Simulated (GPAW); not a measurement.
# AlAs: what the settings do to the optical spectrum

Settings are changed, step by step, from a base run on AlAs.

Program: GPAW 26.7.0. Level of theory: DFT, LDA, plane-wave PAW (GPAW data sets), scalar-relativistic, RPA, optical limit. Results are calculated unless marked as measured.

**1. The structure**

Symmetry: F-43m, No. 216, cubic system. The conventional cell has a = 5.661 Å, b = 5.661 Å, c = 5.661 Å, α = 90.00°, β = 90.00°, γ = 90.00°. Nearest to As lie 4 Al at 2.45 Å. Nearest to Al lie 4 As at 2.45 Å. Farther neighbours are not listed.

As a file:

```cif
data_structure
_symmetry_space_group_name_H-M 'F-43m'
_symmetry_Int_Tables_number 216
_cell_length_a 5.6608
_cell_length_b 5.6608
_cell_length_c 5.6608
_cell_angle_alpha 90.000
_cell_angle_beta 90.000
_cell_angle_gamma 90.000
_cell_volume 181.40
loop_
_atom_site_label
_atom_site_type_symbol
_atom_site_symmetry_multiplicity
_atom_site_Wyckoff_symbol
_atom_site_fract_x
_atom_site_fract_y
_atom_site_fract_z
_atom_site_occupancy
As1 As 4 c 0.25000 0.25000 0.25000 1
Al1 Al 4 a 0.00000 0.00000 0.00000 1
```

**2. Ground state**

First the ground state: is it a metal or has it a gap?

This step: DFT, LDA, plane-wave PAW (GPAW data sets), scalar-relativistic, ground state (GPAW 26.7.0).

Input file gs.py:

```python
from ase import Atoms
from ase.dft.bandgap import bandgap
from gpaw import GPAW, PW, FermiDirac

atoms = Atoms(['As', 'Al'],
              cell=[[0.000000000000, 2.830400000000, 2.830400000000],
                    [2.830400000000, 0.000000000000, 2.830400000000],
                    [2.830400000000, 2.830400000000, 0.000000000000]],
              scaled_positions=[[0.750000000000, 0.750000000000, 0.750000000000],
                                [0.000000000000, 0.000000000000, 0.000000000000]],
              pbc=[True, True, True])
atoms.calc = GPAW(mode=PW(500), xc='LDA', kpts={'size': (7, 7, 7), 'gamma': True},
                  occupations=FermiDirac(0.05), maxiter=150, txt='gs.txt')
print('energy (eV)', atoms.get_potential_energy())
print('Fermi level (eV)', atoms.calc.get_fermi_level())
print('valence electrons', atoms.calc.get_number_of_electrons())
print('gap (eV)', bandgap(atoms.calc, output=None)[0])
print('direct gap (eV)', bandgap(atoms.calc, direct=True, output=None)[0])
atoms.calc.write('gs.gpw')
```

Run with:

```console
$ OMP_NUM_THREADS=1 python gs.py
```

Numbers of over 12 decimals in the logs are rounded to 6 here.

Output:

```text
__  _  _
 | _ |_)|_||  |
 |__||  | ||/\| - 26.7.0

Versions:
  Python: 3.12.14
  ASE:    3.29.0
  Numpy:  2.5.5
  Scipy:  1.18.1
  Libxc:  7.0.0

Input parameters:
  mode=PW(ecut=500.0),
  kpts=MonkhorstPack(size=(7, 7, 7), gamma=True),
  maxiter=150,
  occupations=Occupations(name='fermi-dirac', width=0.05, fixmagmom=False),
  xc=XC(name='LDA')

Diagonalizing LCAO Hamiltonian
Converting LCAO to pw mode

[...]
|          6 |         8.329 |     0.000 |
|          7 |         8.329 |     0.000 |

Gap: 1.453 eV
Transition (v -> c):
  (s=0, k=0, n=3, [0.00, 0.00, 0.00]) -> (s=0, k=16, n=4, [0.43, 0.43, 0.00])
Direct/indirect transitions are different
Direct gap: 1.869 eV
Transition at: (s=0, k=0, n=3, [0.00, 0.00, 0.00])

--- standard output ---
energy (eV) -10.500352
Fermi level (eV) 4.780619
valence electrons 8.0
gap (eV) 1.453331
direct gap (eV) 1.868912
[key lines of the parts left out:]
Converged in 8 steps
Free energy:     -10.500352
dipole moment: (-6.431264, -6.431264, -6.431264)  # |e|*Ang
```

Run time: 3.5 s. Hardware: 1 thread of Arm Neoverse V2, shared host; peak memory 0.13 GiB.

Read-outs, printed or worked out from the files:

| Property | Result |
| --- | --- |
| energy | -10.50 eV |
| Fermi energy | 4.781 eV |
| gap on the k-mesh | 1.453 eV |
| direct gap on the mesh | 1.869 eV |
| electrons | 8 |

There is a gap, 1.45 eV on this mesh (points off the mesh can give less), so no carriers' term is needed.

**3. Bands for the response**

The response needs many more empty bands than the density does.

This step: DFT, LDA, plane-wave PAW (GPAW data sets), scalar-relativistic, bands at fixed density (GPAW 26.7.0).

Input file nscf.py:

```python
from ase.dft.bandgap import bandgap
from gpaw import GPAW, FermiDirac

calc = GPAW('gs.gpw').fixed_density(kpts={'size': (12, 12, 12), 'gamma': True}, nbands=34, convergence={'bands': 28},
                                    occupations=FermiDirac(0.001), txt='nscf.txt')
print('gap (eV)', bandgap(calc, output=None)[0])
print('direct gap (eV)', bandgap(calc, direct=True, output=None)[0])
print('top band over the Fermi level (eV)', min(calc.get_eigenvalues(kpt=k)[27] for k in range(len(calc.get_ibz_k_points()))) - calc.get_fermi_level())
calc.write('full.gpw', mode='all')
```

Run with:

```console
$ OMP_NUM_THREADS=1 python nscf.py
```

Output:

```text
Diagonalizing LCAO Hamiltonian
Converting LCAO to pw mode
convergence criteria:
- Maximum integral of absolute [eigenst]ate change: 4e-08 eV^2 / valence electron
maximum number of iterations: 150

SCF iterations
|iter     |      energy | eigst |  dens |
|iter:   1||             | +3.60 |       |
|iter:   2||             | +1.89 |       |
|iter:   3||             | -0.06 |       |
[...]
|iter:   9||             | -6.57 |       |
|iter:  10||             | -7.24 |       |
|iter:  11||             | -7.65c|       |
SCF steps: 11
  __  _  _
 | _ |_)|_||  |
 |__||  | ||/\| - 26.7.0

Versions:
  Python: 3.12.14
  ASE:    3.29.0
  Numpy:  2.5.5
  Scipy:  1.18.1
  Libxc:  7.0.0

Input parameters:
  mode=PW(ecut=500.0),
  convergence={'bands': 28},
  gpts=array([21, 21, 21]),
  kpts=MonkhorstPack(size=(12, 12, 12), gamma=True),
  maxiter=150,
  nbands=34,
  occupations=Occupations(name='fermi-dirac', width=0.001, fixmagmom=False),
  parallel={},
  xc=XC(name='LDA')

--- standard output ---
gap (eV) 1.341451
direct gap (eV) 1.868912
top band over the Fermi level (eV) 28.346484
```

Wall time 49 s (1 thread); peak memory 0.2 GiB.

This step gave:

| Quantity | Value |
| --- | --- |
| gap on the k-mesh | 1.341 eV |

**4. Dielectric function, RPA**

Local fields let the induced charge screen the field inside the cell, which as a rule lowers ε, most along directions where the density is uneven.

This step: DFT, LDA, plane-wave PAW (GPAW data sets), scalar-relativistic, RPA, optical limit (GPAW 26.7.0).

Input file df.py:

```python
from gpaw.response.df import DielectricFunction

df = DielectricFunction('full.gpw', frequencies={'type': 'nonlinear', 'domega0': 0.03, 'omega2': 8},
                        ecut=80,
                        eta=0.1,
                        nbands=28,
                        txt='df.txt')
for direction in ['x']:
    df.get_dielectric_function(xc='RPA', direction=direction, filename=f'df_{direction}.csv')
```

Run with:

```console
$ OMP_NUM_THREADS=1 python df.py
```

Output:

```text
Using integrator: PointIntegrator
NonLinearFrequencyDescriptor(from 0.000 to 47.973 eV, 460 points)
Nonperiodic BCs:  [False False False]
Using integrator: PointIntegrator
NonLinearFrequencyDescriptor(from 0.000 to 47.973 eV, 460 points)
Nonperiodic BCs:  [False False False]

Calculating chi0 body with:
    Ground state adapter containing:
    Number of spins: 1
    Number of kpoints: 1728
    Number of irreducible kpoints: 72
    Number of completely occupied states: 4
    Number of partially occupied states: 4

    Linear response parametrization:
    q_c: [0.0, 0.0, 0.0]
[...]
Calculating chi0 optical extensions with:
    Ground state adapter containing:
    Number of spins: 1
    Number of kpoints: 1728
    Number of irreducible kpoints: 72
    Number of completely occupied states: 4
    Number of partially occupied states: 4

    Linear response parametrization:
    Number of frequency points: 460
    Planewave cutoff: 80.0
    Number of bands: 28
    Number of planewaves: 65
    Broadening (eta): 0.1
Integrating chi0 head and wings.

Symmetries of q_c:
    Direct symmetries (Uq -> q): 24
    Indirect symmetries (TUq -> q): 24
In total 48 allowed symmetries.

72 groups of equivalent kpoints. 95.833333% reduction.

Integral kind: spectral function wings
```

Elapsed: 5.9 s, on 1 thread; peak memory 0.28 GiB.

This step gave:

```
electronic dielectric constant ε∞, mean over x, y and z (by symmetry where fewer were run) : 8.958
main peak of Im epsilon, first axis                                                        : 4.164 eV
centre of weight of the strongest loss peak in the window                                  : 15.65 eV
```

The Im ε, E ∥ x has structure finer than the step of the table below, so its rows give means over 0.5 eV, whole bins alone (the curve runs from 0 to 19.9 eV). Peaks (eV: height): 2.94: 9.14, 4.16: 29.7, 4.79: 17.5.

Values under the direct gap are tails of Lorentzian lines. Im ε, E ∥ x against photon energy; means over each step:

| photon energy (eV) | Im ε, E ∥ x |
| --- | --- |
| 0.5 | 0.0498 |
| 1.0 | 0.117 |
| 1.5 | 0.292 |
| 2.0 | 0.810 |
| 2.5 | 2.31 |
| 3.0 | 6.83 |
| 3.5 | 10.7 |
| 4.0 | 20.5 |
| 4.5 | 15.5 |
| 5.0 | 13.5 |
| 5.5 | 9.24 |
| 6.0 | 6.43 |
| 6.5 | 6.13 |
| 7.0 | 4.18 |
| 7.5 | 3.47 |
| 8.0 | 2.47 |
| 8.5 | 2.55 |
| 9.0 | 1.82 |
| 9.5 | 1.84 |
| 10.0 | 1.34 |
| 10.5 | 1.22 |
| 11.0 | 0.848 |
| 11.5 | 0.781 |
| 12.0 | 0.559 |
| 12.5 | 0.511 |
| 13.0 | 0.400 |
| 13.5 | 0.380 |
| 14.0 | 0.364 |
| 14.5 | 0.290 |
| 15.0 | 0.310 |
| 15.5 | 0.332 |
| 16.0 | 0.306 |
| 16.5 | 0.236 |
| 17.0 | 0.234 |
| 17.5 | 0.217 |
| 18.0 | 0.209 |
| 18.5 | 0.233 |
| 19.0 | 0.199 |
| 19.5 | 0.163 |

**5. ALDA kernel**

The adiabatic LDA kernel adds short-range exchange and correlation to the response; in crystals it binds no excitons.

This step: DFT, LDA, plane-wave PAW (GPAW data sets), scalar-relativistic, linear-response TDDFT with the ALDA kernel, optical limit (GPAW 26.7.0).

df.py: that of step 4 with these lines changed.

```diff
@@ -8,2 +8,2 @@
 for direction in ['x']:
-    df.get_dielectric_function(xc='RPA', direction=direction, filename=f'df_{direction}.csv')
+    df.get_dielectric_function(xc='ALDA', direction=direction, filename=f'df_{direction}.csv')
```

Run with:

```console
$ OMP_NUM_THREADS=1 python df.py
```

Output:

```text
Using integrator: PointIntegrator
NonLinearFrequencyDescriptor(from 0.000 to 47.973 eV, 460 points)
Nonperiodic BCs:  [False False False]
Using integrator: PointIntegrator
NonLinearFrequencyDescriptor(from 0.000 to 47.973 eV, 460 points)
Nonperiodic BCs:  [False False False]

Calculating chi0 body with:
    Ground state adapter containing:
    Number of spins: 1
    Number of kpoints: 1728
    Number of irreducible kpoints: 72
    Number of completely occupied states: 4
    Number of partially occupied states: 4

    Linear response parametrization:
    q_c: [0.0, 0.0, 0.0]
[...]
Calculating chi0 optical extensions with:
    Ground state adapter containing:
    Number of spins: 1
    Number of kpoints: 1728
    Number of irreducible kpoints: 72
    Number of completely occupied states: 4
    Number of partially occupied states: 4

    Linear response parametrization:
    Number of frequency points: 460
    Planewave cutoff: 80.0
    Number of bands: 28
    Number of planewaves: 65
    Broadening (eta): 0.1
Integrating chi0 head and wings.

Symmetries of q_c:
    Direct symmetries (Uq -> q): 24
    Indirect symmetries (TUq -> q): 24
In total 48 allowed symmetries.

72 groups of equivalent kpoints. 95.833333% reduction.

Integral kind: spectral function wings
```

Wall time 7.6 s (1 thread); peak memory 0.7 GiB.

Numbers from this step:

```
electronic dielectric constant ε∞, mean over x, y and z (by symmetry where fewer were run) : 9.550
main peak of Im epsilon, first axis                                                        : 4.138 eV
centre of weight of the strongest loss peak in the window                                  : 15.80 eV
```

The Im ε has structure finer than the step of the table below, so its rows give means over 1 eV, whole bins alone (the curve runs from 0 to 19.9 eV). Peaks (eV: height): base run 2.9: 9.14, 4.2: 29.7, 4.8: 17.5; ALDA kernel 2.9: 10.4, 4.2: 32.6, 4.8: 18.2.

The runs together. Table of Im ε by photon energy; means over each step:

| photon energy (eV) | base run | ALDA kernel |
| --- | --- | --- |
| 1 | 0.125 | 0.139 |
| 2 | 0.940 | 1.05 |
| 3 | 6.60 | 7.60 |
| 4 | 17.2 | 19.3 |
| 5 | 13.0 | 13.3 |
| 6 | 6.91 | 6.92 |
| 7 | 4.45 | 4.32 |
| 8 | 2.74 | 2.68 |
| 9 | 2.02 | 1.93 |
| 10 | 1.42 | 1.33 |
| 11 | 0.926 | 0.838 |
| 12 | 0.585 | 0.532 |
| 13 | 0.426 | 0.396 |
| 14 | 0.348 | 0.335 |
| 15 | 0.305 | 0.301 |
| 16 | 0.301 | 0.280 |
| 17 | 0.226 | 0.211 |
| 18 | 0.220 | 0.210 |
| 19 | 0.196 | 0.179 |

ε∞ goes from 8.96 to 9.55, the main peak goes from 4.16 to 4.14 eV and the centre of weight of the strongest loss peak goes from 15.6 to 15.8 eV, at about the same cost with the bands' step included (this step alone took 7.6 s, against 5.9 s).

**6. Broadening, 0.02 eV**

The broadening is typed; it stands in for lifetimes and for the finite mesh, and it sets peak heights.

This step: DFT, LDA, plane-wave PAW (GPAW data sets), scalar-relativistic, RPA, optical limit (GPAW 26.7.0).

Input file df.py:

```python
from gpaw.response.df import DielectricFunction

df = DielectricFunction('full.gpw', frequencies={'type': 'nonlinear', 'domega0': 0.03, 'omega2': 8},
                        ecut=80,
                        eta=0.02,
                        nbands=28,
                        txt='df.txt')
for direction in ['x']:
    df.get_dielectric_function(xc='RPA', direction=direction, filename=f'df_{direction}.csv')
```

Run with:

```console
$ OMP_NUM_THREADS=1 python df.py
```

Output:

```text
Using integrator: PointIntegrator
NonLinearFrequencyDescriptor(from 0.000 to 47.973 eV, 460 points)
Nonperiodic BCs:  [False False False]
Using integrator: PointIntegrator
NonLinearFrequencyDescriptor(from 0.000 to 47.973 eV, 460 points)
Nonperiodic BCs:  [False False False]

Calculating chi0 body with:
    Ground state adapter containing:
    Number of spins: 1
    Number of kpoints: 1728
    Number of irreducible kpoints: 72
    Number of completely occupied states: 4
    Number of partially occupied states: 4

    Linear response parametrization:
    q_c: [0.0, 0.0, 0.0]
[...]
Calculating chi0 optical extensions with:
    Ground state adapter containing:
    Number of spins: 1
    Number of kpoints: 1728
    Number of irreducible kpoints: 72
    Number of completely occupied states: 4
    Number of partially occupied states: 4

    Linear response parametrization:
    Number of frequency points: 460
    Planewave cutoff: 80.0
    Number of bands: 28
    Number of planewaves: 65
    Broadening (eta): 0.02
Integrating chi0 head and wings.

Symmetries of q_c:
    Direct symmetries (Uq -> q): 24
    Indirect symmetries (TUq -> q): 24
In total 48 allowed symmetries.

72 groups of equivalent kpoints. 95.833333% reduction.

Integral kind: spectral function wings
```

It took 6.4 s on 1 thread; peak memory 0.28 GiB.

This step gave:

```
electronic dielectric constant ε∞, mean over x, y and z (by symmetry where fewer were run) : 8.963
centre of weight of the strongest loss peak in the window                                  : 15.64 eV
```

The sum runs over mesh points 0.16 Å⁻¹ apart with no interpolation, so peaks are partly noise of the mesh and static values carry its error.

The Im ε has structure finer than the step of the table below, so its rows give means over 0.5 eV, whole bins alone (the curve runs from 0 to 19.9 eV). Peaks (eV: height): base run 2.94: 9.14, 4.16: 29.7, 4.79: 17.5; broadening, 0.02 eV 2.98: 19.2, 3.30: 18.5, 3.68: 18.2, 4.16: 46.4, 4.79: 24.0, 5.08: 15.9, 6.23: 9.94.

The runs together. Table of Im ε by photon energy; means over each step:

| photon energy (eV) | base run | broadening, 0.02 eV |
| --- | --- | --- |
| 0.5 | 0.0498 | 0.00999 |
| 1.0 | 0.117 | 0.0234 |
| 1.5 | 0.292 | 0.0641 |
| 2.0 | 0.810 | 0.555 |
| 2.5 | 2.31 | 1.58 |
| 3.0 | 6.83 | 6.58 |
| 3.5 | 10.7 | 11.6 |
| 4.0 | 20.5 | 24.1 |
| 4.5 | 15.5 | 13.8 |
| 5.0 | 13.5 | 14.4 |
| 5.5 | 9.24 | 9.43 |
| 6.0 | 6.43 | 6.08 |
| 6.5 | 6.13 | 6.34 |
| 7.0 | 4.18 | 4.03 |
| 7.5 | 3.47 | 3.42 |
| 8.0 | 2.47 | 2.27 |
| 8.5 | 2.55 | 2.59 |
| 9.0 | 1.82 | 1.66 |
| 9.5 | 1.84 | 1.91 |
| 10.0 | 1.34 | 1.27 |
| 10.5 | 1.22 | 1.23 |
| 11.0 | 0.848 | 0.757 |
| 11.5 | 0.781 | 0.788 |
| 12.0 | 0.559 | 0.516 |
| 12.5 | 0.511 | 0.503 |
| 13.0 | 0.400 | 0.361 |
| 13.5 | 0.380 | 0.362 |
| 14.0 | 0.364 | 0.357 |
| 14.5 | 0.290 | 0.257 |
| 15.0 | 0.310 | 0.301 |
| 15.5 | 0.332 | 0.331 |
| 16.0 | 0.306 | 0.301 |
| 16.5 | 0.236 | 0.215 |
| 17.0 | 0.234 | 0.231 |
| 17.5 | 0.217 | 0.210 |
| 18.0 | 0.209 | 0.196 |
| 18.5 | 0.233 | 0.236 |
| 19.0 | 0.199 | 0.195 |
| 19.5 | 0.163 | 0.151 |

ε∞ stays at 8.96 and the centre of weight of the strongest loss peak stays at 15.6 eV, at about the same cost with the bands' step included (this step alone took 6.4 s, against 5.9 s).

**7. Another setting tried**

In this try the input is made faulty on purpose, to show what that does.

df.py: that of step 6 with these lines changed.

```diff
@@ -3,4 +3,4 @@
 df = DielectricFunction('full.gpw', frequencies={'type': 'nonlinear', 'domega0': 0.03, 'omega2': 8},
-                        ecut=80,
-                        eta=0.02,
+                        ecut=1,
+                        eta=0.1,
                         nbands=28,
```

Run with:

```console
$ OMP_NUM_THREADS=1 python df.py
```

Output:

```text
Using integrator: PointIntegrator
NonLinearFrequencyDescriptor(from 0.000 to 47.973 eV, 460 points)
Nonperiodic BCs:  [False False False]
Using integrator: PointIntegrator
NonLinearFrequencyDescriptor(from 0.000 to 47.973 eV, 460 points)
Nonperiodic BCs:  [False False False]

Calculating chi0 body with:
    Ground state adapter containing:
    Number of spins: 1
    Number of kpoints: 1728
    Number of irreducible kpoints: 72
    Number of completely occupied states: 4
    Number of partially occupied states: 4

    Linear response parametrization:
    q_c: [0.0, 0.0, 0.0]
    Number of frequency points: 460
    Planewave cutoff: 1.0
    Number of bands: 28
    Number of planewaves: 1
    Broadening (eta): 0.1

Integrating chi0 body.

Symmetries of q_c:
    Direct symmetries (Uq -> q): 24
    Indirect symmetries (TUq -> q): 24
In total 48 allowed symmetries.

72 groups of equivalent kpoints. 95.833333% reduction.

Integral kind: spectral function

Calculating chi0 optical extensions with:
    Ground state adapter containing:
    Number of spins: 1
    Number of kpoints: 1728
    Number of irreducible kpoints: 72
    Number of completely occupied states: 4
    Number of partially occupied states: 4

    Linear response parametrization:
    Number of frequency points: 460
    Planewave cutoff: 1.0
    Number of bands: 28
    Number of planewaves: 1
    Broadening (eta): 0.1
Integrating chi0 head and wings.

Symmetries of q_c:
    Direct symmetries (Uq -> q): 24
    Indirect symmetries (TUq -> q): 24
In total 48 allowed symmetries.

72 groups of equivalent kpoints. 95.833333% reduction.

Integral kind: spectral function wings
```

Elapsed: 5.4 s, on 1 thread; peak memory 0.19 GiB.

The run finished. A setting was moved off its sound value on purpose, so it serves as a test and not as the result.

The fault put into the input: a local-field cutoff so low that hardly any G vector is left.

The cure is to go back to the base run's input.

ε∞ goes from 8.96 to 10.3, the main peak goes from 4.16 to 4.12 eV and the centre of weight of the strongest loss peak goes from 15.6 to 16.4 eV, at about the same cost with the bands' step included (this step alone took 5.4 s, against 5.9 s).

(Part 1 of 2 ends here.)

[Machine, clock and banner lines and Python warnings are left out of the logs.]

[Logs are printed without paths, hosts, clocks, repeated set-up lines and the standing remarks that a program may print on its own settings, such as how far it seeks lower states.]

[Hosts, paths, dates, database ids (printed as entryN), source tags and the programs' standing remarks are cut or masked in the printed files.]
